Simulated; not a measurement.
# FeAsS (P2_1/c): the host for defect calculations

Aim: the runs on the perfect crystal FeAsS (P2_1/c) that a defect calculation needs first.

Method: plane-wave PAW DFPT, PBEsol; dielectric tensors, Born charges and zone-centre modes of the host; PAW set soft_1, in the first sound run; inputs show where later runs differ.

**1. Starting point**

The structure is monoclinic, space group P2_1/c (No. 14). The conventional cell has a = 5.614 Å, b = 5.544 Å, c = 5.638 Å, α = 90.00°, β = 112.21°, γ = 90.00°. Nearest to Fe lie 3 S at 2.14 to 2.16 Å and 3 As at 2.33 to 2.36 Å. Nearest to As lie 3 Fe at 2.33 to 2.36 Å and 1 S at 2.37 Å. Nearest to S lie 3 Fe at 2.14 to 2.16 Å and 1 As at 2.37 Å. Farther neighbours and most contacts between anions are not listed.

**2. Dielectric tensors of the host**

The response to a uniform electric field gives the electronic dielectric tensor.

eps/input.yaml

```yaml
crystal:
  lattice:
    - [5.6143350015, 0.0, -0.0275342154]
    - [0.0, 5.5442028227, 0.0]
    - [-2.1056968675, 0.0, 5.2295848005]
  atoms:
    - { symbol: Fe, position: [0.2117901464, 0.5092980707, 0.2027910261] }
    - { symbol: Fe, position: [0.7882098536, 0.4907019293, 0.7972089739] }
    - { symbol: Fe, position: [0.7882098536, 0.0092980707, 0.2972089739] }
    - { symbol: Fe, position: [0.2117901464, 0.9907019293, 0.7027910261] }
    - { symbol: As, position: [0.6464660111, 0.6328621786, 0.3720611474] }
    - { symbol: As, position: [0.3535339889, 0.1328621786, 0.1279388526] }
    - { symbol: As, position: [0.6464660111, 0.8671378214, 0.8720611474] }
    - { symbol: As, position: [0.3535339889, 0.3671378214, 0.6279388526] }
    - { symbol: S, position: [0.8483549795, 0.133908906, 0.6770214828] }
    - { symbol: S, position: [0.1516450205, 0.633908906, 0.8229785172] }
    - { symbol: S, position: [0.8483549795, 0.366091094, 0.1770214828] }
    - { symbol: S, position: [0.1516450205, 0.866091094, 0.3229785172] }
basis:
  ecutwfc: 420
hamiltonian:
  xc: pbesol
  pseudopotentials: { kind: paw, paw: { folder: soft_1 }, xc_functional: pbe }
kpoints:
  mp_grid: { grid: [5, 5, 5] }
scf:
  occupations: { method: fixed }
  max_iter: 100
phonons:
  method: dfpt
  dielectric: true
  rigid_motions: translations
```

The run is started by

```sh
$ dft run input.yaml --threads 4 --pin off --max-ram 7536MiB --backend cpu --events-out ev --progress --plain --runs-dir out
```

Numbers of over 12 decimals in the logs are rounded to 6 here.

Output:

```text
[... repeated set-up lines and file paths are left out, and long positions are rounded to six places ...]
Engine: dft, aarch64-unknown-linux-gnu
Pseudopotentials: kind: paw
Pseudopotential: Fe, paw, valence charge 16, recommended cutoff 420 eV (normal), soft_1/Fe.paw
Pseudopotential: As, paw, valence charge 15, recommended cutoff 420 eV (normal), soft_1/As.paw
Pseudopotential: S, paw, valence charge 6, recommended cutoff 420 eV (normal), soft_1/S.paw
Functional definition: PBEsol
  exchange = pbesol_x
  correlation = pbesol_c
Crystal: 12 atoms, lattice volume = 162.460 Å³
Basis set: ecut = 420 eV, 3187 PW (Γ), exchange–correlation on 80×80×80 points (8 copies of the dense FFT grid, shifted against one another)
Bands: 89, of which v1, the nominal top of the filled ones, is band 74 counted from 1 (73 counted from 0)
Symmetry: 4 space group operations
k-points: 63 of 125 (irreducible under 1 space group operation, time reversal used)
Non-local potential: Fe, projectors of the file, l = 0: 3, l = 1: 2, l = 2: 3, l = 3: 1
Non-local potential: As, projectors of the file, l = 0: 2, l = 1: 2, l = 2: 3, l = 3: 1
Non-local potential: S, projectors of the file, l = 0: 2, l = 1: 2, l = 2: 1
PAW form: soft (Blöchl's): semilocal exchange-correlation on the pseudo side does not see the compensation charge
PAW frozen core: Fe, regenerated for the run's functional, and the local potential with it (the file was generated under x = pbe(κ = 0.804, μ = 0.219515), c = pbe(β = 0.066725))
PAW frozen core: As, regenerated for the run's functional, and the local potential with it (the file was generated under x = pbe(κ = 0.804, μ = 0.219515), c = pbe(β = 0.066725))
PAW frozen core: S, regenerated for the run's functional, and the local potential with it (the file was generated under x = pbe(κ = 0.804, μ = 0.219515), c = pbe(β = 0.066725))
PAW one-centre angular grid: Fe, 590 points (default); XC on 64 Gauss nodes
PAW one-centre angular grid: As, 590 points (default); XC on 64 Gauss nodes
PAW one-centre angular grid: S, 110 points (default); XC on 64 Gauss nodes
Initial density: superposition of atomic densities (chi_scale 0.1, normalization cell, long waves kept (reshape's long-wave potential 0.01 eV rms))
Initial wavefunctions: pseudopotential atomic-orbital guess
Functional: x = pbesol(κ = 0.804, μ = 0.123457), c = pbesol(β = 0.046)
SCF iter   1: F=—  HF=-40612.518941 eV  |F-HF|=—  |Δ(HF+E_count)|=         —  Δρ=2.63e-1  dr2=1.49e2  ethr=3.10e-3  ⟨swp⟩=5.0  Hψ=17946  notcnv=0  defer=752
preconditioner: auto → Resta (q_TF=auto, 2.686 Å⁻¹)  ε∞=10.0  [insulator: Δε(μ)=0.005 eV  Ē_g=8.463 eV  n_scr=64 (ndim 8)  ℏωp=25.4 eV  f_vac=0.000  ε∞_Penn≈10.0]
SCF iter   2: F=—  HF=-40627.517390 eV  |F-HF|=—  |Δ(HF+E_count)|=    1.50e1  Δρ=4.26e-1  dr2=2.50e2  ethr=3.10e-3  ⟨swp⟩=5.0  Hψ=14065  notcnv=0  defer=764
SCF iter   3: F=—  HF=-40600.575544 eV  |F-HF|=—  |Δ(HF+E_count)|=    2.69e1  Δρ=1.86e-1  dr2=3.79e1  ethr=3.10e-3  ⟨swp⟩=4.2  Hψ=12527  notcnv=0  defer=733
SCF iter   4: F=—  HF=-40595.250261 eV  |F-HF|=—  |Δ(HF+E_count)|=    5.33e0  Δρ=5.64e-2  dr2=8.04e0  ethr=3.10e-3  ⟨swp⟩=3.7  Hψ=12173  notcnv=0  defer=694
SCF iter   5: F=—  HF=-40594.975094 eV  |F-HF|=—  |Δ(HF+E_count)|=   2.75e-1  Δρ=4.80e-2  dr2=1.80e0  ethr=3.10e-3  ⟨swp⟩=3.0  Hψ=8751  notcnv=0  defer=777
SCF iter   6: F=—  HF=-40594.363779 eV  |F-HF|=—  |Δ(HF+E_count)|=   6.11e-1  Δρ=1.45e-2  dr2=2.35e-1  ethr=1.22e-3  ⟨swp⟩=3.0  Hψ=10235  notcnv=0  defer=776
SCF iter   7: F=—  HF=-40594.311625 eV  |F-HF|=—  |Δ(HF+E_count)|=   5.22e-2  Δρ=3.39e-3  dr2=1.57e-2  ethr=1.59e-4  ⟨swp⟩=2.0  Hψ=10296  notcnv=0  defer=784
SCF iter   8: F=—  HF=-40594.305428 eV  |F-HF|=—  |Δ(HF+E_count)|=   6.20e-3  Δρ=1.27e-3  dr2=3.06e-3  ethr=1.06e-5  ⟨swp⟩=3.0  Hψ=9955  notcnv=0  defer=819
SCF iter   9: F=—  HF=-40594.305353 eV  |F-HF|=—  |Δ(HF+E_count)|=   7.51e-5  Δρ=3.28e-4  dr2=2.01e-4  ethr=2.07e-6  ⟨swp⟩=2.0  Hψ=6464  notcnv=0  defer=818
SCF iter  10: F=—  HF=-40594.305306 eV  |F-HF|=—  |Δ(HF+E_count)|=   4.68e-5  Δρ=2.23e-4  dr2=6.91e-5  ethr=1.36e-7  ⟨swp⟩=2.0  Hψ=7427  notcnv=0  defer=778
[...]
SCF iter  13: F=—  HF=-40594.305301 eV  |F-HF|=—  |Δ(HF+E_count)|=   3.22e-8  Δρ=2.23e-6  dr2=8.65e-9  ethr=2.37e-10  ⟨swp⟩=2.0  Hψ=6551  notcnv=0  defer=570
SCF iter  14: F=—  HF=-40594.305301 eV  |F-HF|=—  |Δ(HF+E_count)|=   1.67e-9  Δρ=7.05e-7  dr2=8.15e-10  ethr=5.84e-12  ⟨swp⟩=2.0  Hψ=8691  notcnv=0  defer=570
SCF iter  15: F=—  HF=-40594.305301 eV  |F-HF|=—  |Δ(HF+E_count)|=  2.91e-11  Δρ=2.95e-7  dr2=1.43e-10  ethr=1.00e-12  ⟨swp⟩=2.4  Hψ=7024  notcnv=0  defer=570
SCF iter  16: F=-40594.305301 eV  HF=-40594.305301 eV  |F-HF|=3.64e-11  |Δ(HF+E_count)|=  1.46e-11  Δρ=1.78e-7  dr2=5.02e-11  ethr=1.00e-12  ⟨swp⟩=15.7  Hψ=41531  notcnv=0
SCF 1 converged in 16 iterations: F = -40594.305301 eV  dr2 = 5.02e-11
  greatest PAW one-centre occupation: 1.000 electrons in one spin orbital (limit 2), on the Fe atom at site 3 (counted from 0), in its partial waves of l = 0
NSCF: frozen V_eff on 9 k-points
DFPT response loops at Γ: preconditioner auto → Resta (q_TF=auto, 2.686 Å⁻¹)  ε∞=8.4 (no band partly filled); β = 1.00, the filter's whole step (`scf.mixing.beta` (0.50) is not read by the response loops at its default; [...]
── the response to a field inside a basis, on 10×10×10 k-points: an SCF that follows is theirs, and a resumed run solves both again ──
Bands: 75, of which v1, the nominal top of the filled ones, is band 74 counted from 1 (73 counted from 0)
k-points: 250 of 1000
Initial density: handed on by an earlier stage of this run
Initial wavefunctions: pseudopotential atomic-orbital guess (no wavefunctions were taken with the density)
Eigensolver: Dense (250 Hₖ)
SCF iter   1: F=—  HF=-40594.048268 eV  |F-HF|=—  |Δ(HF+E_count)|=         —  Δρ=5.41e-4  dr2=1.65e-4  ethr=1.00e-1
SCF iter   2: F=—  HF=-40594.048318 eV  |F-HF|=—  |Δ(HF+E_count)|=   5.05e-5  Δρ=3.59e-4  dr2=9.99e-5  ethr=1.12e-7
SCF iter   3: F=—  HF=-40594.048406 eV  |F-HF|=—  |Δ(HF+E_count)|=   8.72e-5  Δρ=6.49e-4  dr2=6.64e-4  ethr=6.75e-8  recentre
SCF iter   4: F=—  HF=-40594.048338 eV  |F-HF|=—  |Δ(HF+E_count)|=   6.79e-5  Δρ=5.05e-5  dr2=2.75e-6  ethr=6.75e-8
SCF iter   5: F=—  HF=-40594.048339 eV  |F-HF|=—  |Δ(HF+E_count)|=   1.30e-6  Δρ=4.84e-5  dr2=4.02e-6  ethr=1.86e-9
SCF iter   6: F=-40594.048339 eV  HF=-40594.048339 eV  |F-HF|=1.53e-9  |Δ(HF+E_count)|=   1.37e-7  Δρ=4.40e-6  dr2=3.83e-8  ethr=1.86e-9
SCF 1 converged in 6 iterations: F = -40594.048339 eV  dr2 = 3.83e-8
DFPT response loops at Γ: preconditioner auto → Resta (q_TF=auto, 2.686 Å⁻¹)  ε∞=8.5 (no band partly filled); β = 1.00, the filter's whole step (`scf.mixing.beta` (0.50) is not read by the response loops at its default; [...]
WARN: field response: ε∞ stands inside a basis, on 10×10×10 points; [...]
SCF converged after 16 iterations
Free energy (F): -40594.305301 eV
Harris-Foulkes:  -40594.305301 eV  (|F-HF|=3.64e-11)
Internal energy: -40594.305301 eV  (E = F + TS)
E sigma→0 (E₀):  -40594.305301 eV
Fermi energy:    14.258218 eV
--- Per-component energies (eV) ---
  E_band       = -1632.191632
  E_kinetic    = 2181.717094
  E_local      = -18152.634256  (includes V_loc(G=0)·N_el)
  E_nonlocal   = -272.627329
  E_hartree    = 8809.237060
  E_xc         = -1090.777016
  E_vxc        = -1218.210633  (∫ρ·V_xc dr)
  E_paw        = -15655.265097  (= ΣΔE_a)
  E_vpaw       = -1788.905865  (= ΣTr[D̂ρ^β])
  E_aug_tail   = -0.004004  (compensation charges beyond the density's cutoff)
  E_ewald      = -16418.782079
  E_core_change = 4.830326  (= ΣΔE_core)
  E_smearing   = -0.000000  (= −TS)
  E_closure    = 0.000000  (closes the sum)
  Σ components = -40594.305301   (vs F -40594.305301, Δ=0.00e0)
--- Band table (eV; the first three rows and the last of 63) ---
  k-point 0: bands = ["-71.9667", "-71.9667", "-71.9573", "-71.9572", [... 81 left out ...] "18.9940", "19.0894", "20.0699", "20.0705"]
  k-point 1: bands = ["-71.9667", "-71.9666", "-71.9573", "-71.9573", [... 81 left out ...] "18.9222", "19.0029", "19.4661", "20.7583"]
  [... further k-points left out ...]
--- Phonons (Γ-DFPT): 9 representative perturbations + reference, on 63 of 125 k-points (Σ response iterations 41) ---
  k mesh reduced under 1 symmetry operation, with k and −k counted as one. Each operation leaves every solved perturbation unchanged. A smaller set is not considered because the run solves the response to a homogeneous field
  ASR residual: 1.536e-4 → 0.000e0 eV/Å²; symmetrization residual: 4.567e-6 eV/Å²
  ASR residual per site (eV/Å²): 1.54e-4 1.54e-4 1.54e-4 1.54e-4 2.06e-5 2.06e-5 2.06e-5 2.06e-5 4.80e-5 4.80e-5 4.80e-5 4.80e-5
  Γ frequencies (cm⁻¹): 0.00 0.00 0.00 145.21 150.89 186.11 187.02 189.11 190.93 216.60 219.27 227.46 250.79 264.12 272.58 278.95 282.95 290.98 292.79 300.14 312.36 322.49 356.95 366.99 367.07 372.02 377.56 378.92 379.80 382.69 394.52 403.99 450.78 479.02 [...]
  ε∞ (high-frequency dielectric tensor):
       21.969827    -0.000000    -0.058422
       -0.000000    24.239867     0.000000
       -0.058422     0.000000    22.151826
  ε⁰ (static dielectric tensor: ions relaxed, cell fixed):
       32.931052    -0.000000    -0.439916
       -0.000000    35.913527     0.000000
       -0.439916     0.000000    34.341916
  ε⁰ − ε∞ (ionic part):
       10.961225    -0.000000    -0.381494
       -0.000000    11.673660     0.000000
       -0.381494     0.000000    12.190090
  softest optical mode at Γ: 145.21 cm⁻¹; the repairs (sum rule, projections) moved no ω² at Γ by more than (1.56 cm⁻¹)²
  Born effective charges Z* (e; rows j = field, columns β = displacement):
    site 0:
        -6.23267   -0.17190    0.02978
        -0.44849   -6.24602    0.51108
         0.14324    0.03507   -6.38963
    site 1:
        -6.23267   -0.17190    0.02978
        -0.44849   -6.24602    0.51108
         0.14324    0.03507   -6.38963
    site 2:
        -6.23267    0.17190    0.02978
         0.44849   -6.24602   -0.51108
         0.14324   -0.03507   -6.38963
    site 3:
        -6.23267    0.17190    0.02978
         0.44849   -6.24602   -0.51108
         0.14324   -0.03507   -6.38963
    site 4:
         3.34949    0.08653    0.32453
        -0.07907    3.38910    0.15722
        -0.23786   -0.15165    3.66812
    site 5:
         3.34949   -0.08653    0.32453
         0.07907    3.38910   -0.15722
        -0.23786    0.15165    3.66812
    site 6:
         3.34949   -0.08653    0.32453
         0.07907    3.38910   -0.15722
        -0.23786    0.15165    3.66812
    site 7:
         3.34949    0.08653    0.32453
        -0.07907    3.38910    0.15722
        -0.23786   -0.15165    3.66812
    site 8:
         2.88318   -0.18305   -0.35431
        -0.33295    2.85692    0.38403
         0.09461    0.42232    2.72151
    site 9:
         2.88318    0.18305   -0.35431
         0.33295    2.85692   -0.38403
         0.09461   -0.42232    2.72151
    site 10:
         2.88318    0.18305   -0.35431
[...]
site 11:
[...]
Z* charge neutrality: 2.013e-2 e pre-enforcement
  solved inside a basis spanned on kpoints, on 10×10×10 k-points, taken by the longest dipole's decay: ε∞ is read to err by 1.3e-1, Z* by 1.0e-1 e (field_mesh: kpoints solves on kpoints); Z* is corrected for what the basis lacks
  optical modes at Γ without the LO–TO term, one row a degenerate level:
      ω (cm⁻¹)  modes    IR ((D/Å)²/amu)
[...]
optical modes at Γ + LO–TO along q̂ = [1.0000, 0.0000, 0.0000]:
      ω (cm⁻¹)  modes    IR ((D/Å)²/amu)
[...]
optical modes at Γ + LO–TO along q̂ = [0.0000, 1.0000, 0.0000]:
      ω (cm⁻¹)  modes    IR ((D/Å)²/amu)
[...]
optical modes at Γ + LO–TO along q̂ = [0.0000, 0.0000, 1.0000]:
      ω (cm⁻¹)  modes    IR ((D/Å)²/amu)
[...]
367.07      1             0.0000
        372.02      1             1.2733
        377.56      1             0.0000
        378.92      1             0.0000
        380.35      1             9.4516
        382.69      1            27.3069
        403.99      1             0.0000
        434.64      1            70.9161
        450.78      1             0.0000
        481.76      1            38.7821
        489.56      1             0.0000
        496.37      1            74.9256
```

The job ended after 27 min (4 threads of Arm Neoverse N1, shared host; peak memory 5.9 GiB; 1.7 h of CPU time).

This run has no spin polarisation, although Fe can carry a moment.

Electronic dielectric tensor:

```
21.97  0.00 -0.06
 0.00 24.24  0.00
-0.06  0.00 22.15
```

Static dielectric tensor:

```
32.93  0.00 -0.44
 0.00 35.91  0.00
-0.44  0.00 34.34
```

**3. Primitive cell on a dense mesh**

A dense mesh gives the host's converged energy, against which the supercell's sampling is tested.

This step: plane-wave PAW DFT, LDA; single point of the host's primitive cell on a dense mesh; PAW set soft_1.

dense/input.yaml, as its differences from eps/input.yaml of step 2:

```diff
@@ -20,4 +20,5 @@
   ecutwfc: 420
+  xc_grid: 2
 hamiltonian:
-  xc: pbesol
+  xc: lda
   pseudopotentials: { kind: paw, paw: { folder: soft_1 }, xc_functional: pbe }
@@ -26,7 +27,3 @@
 scf:
-  occupations: { method: fixed }
-  max_iter: 100
-phonons:
-  method: dfpt
-  dielectric: true
-  rigid_motions: translations
+  occupations: { method: fermi_dirac, width: 0.01 }
+  max_iter: 80
```

Output:

```text
[...]
Crystal: 12 atoms, lattice volume = 162.460 Å³
Basis set: ecut = 420 eV, 3187 PW (Γ), exchange–correlation on 80×80×80 points (8 copies of the dense FFT grid, shifted against one another)
Bands: 86, of which v1, the nominal top of the filled ones, is band 74 counted from 1 (73 counted from 0)
Symmetry: 4 space group operations
[...]
k-points: 39 of 125
[...]
SCF iter   1: F=—  HF=-40279.872406 eV  |F-HF|=—  |Δ(HF+E_count)|=         —  Δρ=2.70e-1  dr2=1.56e2  ethr=3.10e-3  ⟨swp⟩=6.9  Hψ=12854  notcnv=0
[...]
SCF iter  10: F=-40260.790428 eV  HF=-40260.790428 eV  |F-HF|=3.25e-8  |Δ(HF+E_count)|=   4.17e-7  Δρ=6.93e-6  dr2=5.35e-8  ethr=1.10e-10  ⟨swp⟩=2.2  Hψ=11801  notcnv=0
SCF 1 converged in 10 iterations: F = -40260.790428 eV  dr2 = 5.35e-8
[...]
SCF converged after 10 iterations
Free energy (F): -40260.790428 eV
[...]
Internal energy: -40260.790428 eV  (E = F + TS)
E sigma→0 (E₀):  -40260.790428 eV
Fermi energy:    14.504091 eV
[...]
```

Wall time 21 s (4 threads); peak memory 0.82 GiB; 80 s of CPU time.

**4. Self-consistent run**

This step: plane-wave PAW DFT, LDA; single point of the defect-free supercell, a test of its k-points; PAW set soft_1.

System of this step: FeAsS (P2_1/c). It takes space group P2_1/c (No. 14, monoclinic). The conventional cell has a = 5.614 Å, b = 5.544 Å, c = 5.638 Å, α = 90.00°, β = 112.21°, γ = 90.00°. Fe has 3 S at 2.14 to 2.16 Å and 3 As at 2.33 to 2.36 Å nearest. Nearest to As lie 3 Fe at 2.33 to 2.36 Å and 1 S at 2.37 Å. S has 3 Fe at 2.14 to 2.16 Å and 1 As at 2.37 Å nearest. Farther neighbours and most contacts between anions are not listed.

pristine.sampling/input.yaml

```yaml
crystal:
  lattice:
    - [-2.1056968675, 5.5442028227, 5.2295848005]
    - [3.508638134, 0.0, 5.2020505852]
    - [5.6143350015, 5.5442028227, -0.0275342154]
  atoms:
    - { symbol: Fe, position: [0.2501494752, 0.9526415509, 0.2591485955] }
    - { symbol: Fe, position: [0.7501494752, 0.4526415509, 0.7591485955] }
    - { symbol: Fe, position: [0.2498505248, 0.5473584491, 0.2408514045] }
    - { symbol: Fe, position: [0.7498505248, 0.0473584491, 0.7408514045] }
    - { symbol: Fe, position: [0.2591485955, 0.0380603784, 0.7501494752] }
    - { symbol: Fe, position: [0.7591485955, 0.5380603784, 0.2501494752] }
    - { symbol: Fe, position: [0.2408514045, 0.4619396216, 0.7498505248] }
    - { symbol: Fe, position: [0.7408514045, 0.9619396216, 0.2498505248] }
    - { symbol: As, position: [0.1792286575, 0.1928324899, 0.4536335212] }
    - { symbol: As, position: [0.6792286575, 0.6928324899, 0.9536335212] }
    - { symbol: As, position: [0.4536335212, 0.6743053314, 0.6792286575] }
    - { symbol: As, position: [0.9536335212, 0.1743053314, 0.1792286575] }
    - { symbol: As, position: [0.0463664788, 0.8256946686, 0.8207713425] }
    - { symbol: As, position: [0.5463664788, 0.3256946686, 0.3207713425] }
    - { symbol: As, position: [0.3207713425, 0.3071675101, 0.0463664788] }
    - { symbol: As, position: [0.8207713425, 0.8071675101, 0.5463664788] }
    - { symbol: S, position: [0.4812877047, 0.1957337781, 0.6526212013] }
    - { symbol: S, position: [0.9812877047, 0.6957337781, 0.1526212013] }
    - { symbol: S, position: [0.1526212013, 0.6703573159, 0.4812877047] }
    - { symbol: S, position: [0.6526212013, 0.1703573159, 0.9812877047] }
    - { symbol: S, position: [0.3473787987, 0.8296426841, 0.0187122953] }
    - { symbol: S, position: [0.8473787987, 0.3296426841, 0.5187122953] }
    - { symbol: S, position: [0.0187122953, 0.3042662219, 0.8473787987] }
    - { symbol: S, position: [0.5187122953, 0.8042662219, 0.3473787987] }
basis:
  ecutwfc: 420
  xc_grid: 2
hamiltonian:
  xc: lda
  pseudopotentials: { kind: paw, paw: { folder: soft_1 }, xc_functional: pbe }
kpoints:
  mp_grid: { grid: [1, 1, 1], shift: [0.25, 0.25, 0.25] }
scf:
  occupations: { method: fermi_dirac, width: 0.01 }
  max_iter: 80
```

Output:

```text
[...]
Crystal: 24 atoms, lattice volume = 324.920 Å³
Basis set: ecut = 420 eV, 6375 PW (Γ), exchange–correlation on 108×90×108 points (8 copies of the dense FFT grid, shifted against one another)
Bands: 172, of which v1, the nominal top of the filled ones, is band 148 counted from 1 (147 counted from 0)
Symmetry: 4 space group operations
k-points: 1
[...]
SCF iter   1: F=—  HF=-80558.006481 eV  |F-HF|=—  |Δ(HF+E_count)|=         —  Δρ=2.58e-1  dr2=2.89e2  ethr=3.10e-3  ⟨swp⟩=7.0  Hψ=641  notcnv=0
[...]
SCF iter  10: F=-80522.174829 eV  HF=-80522.174830 eV  |F-HF|=1.94e-7  |Δ(HF+E_count)|=   6.95e-7  Δρ=9.04e-6  dr2=2.01e-7  ethr=1.10e-10  ⟨swp⟩=3.0  Hψ=593  notcnv=0
SCF 1 converged in 10 iterations: F = -80522.174829 eV  dr2 = 2.01e-7
[...]
SCF converged after 10 iterations
Free energy (F): -80522.174829 eV
[...]
Internal energy: -80522.174829 eV  (E = F + TS)
E sigma→0 (E₀):  -80522.174829 eV
Fermi energy:    14.406840 eV
[...]
```

Run time: 3.2 s. Hardware: 4 threads; peak memory 0.57 GiB; 11 s of CPU time.

Numbers from this step:

```yaml
energy_over_dense_mesh: -0.02475 eV/atom
```

(Continued in part 2 of 2.)

[Logs are printed without paths, hosts, clocks, repeated set-up lines and the standing remarks that a program may print on its own settings, such as how far it seeks lower states.]

[Hosts, paths, dates, database ids (printed as entryN), source tags and the programs' standing remarks are cut or masked in the printed files.]

[Runs of the host that timed out are not shown.]

[For some hosts the program warned that the k-mesh of the response run may be too coarse for force constants and the static dielectric constant; such warnings are not always shown.]
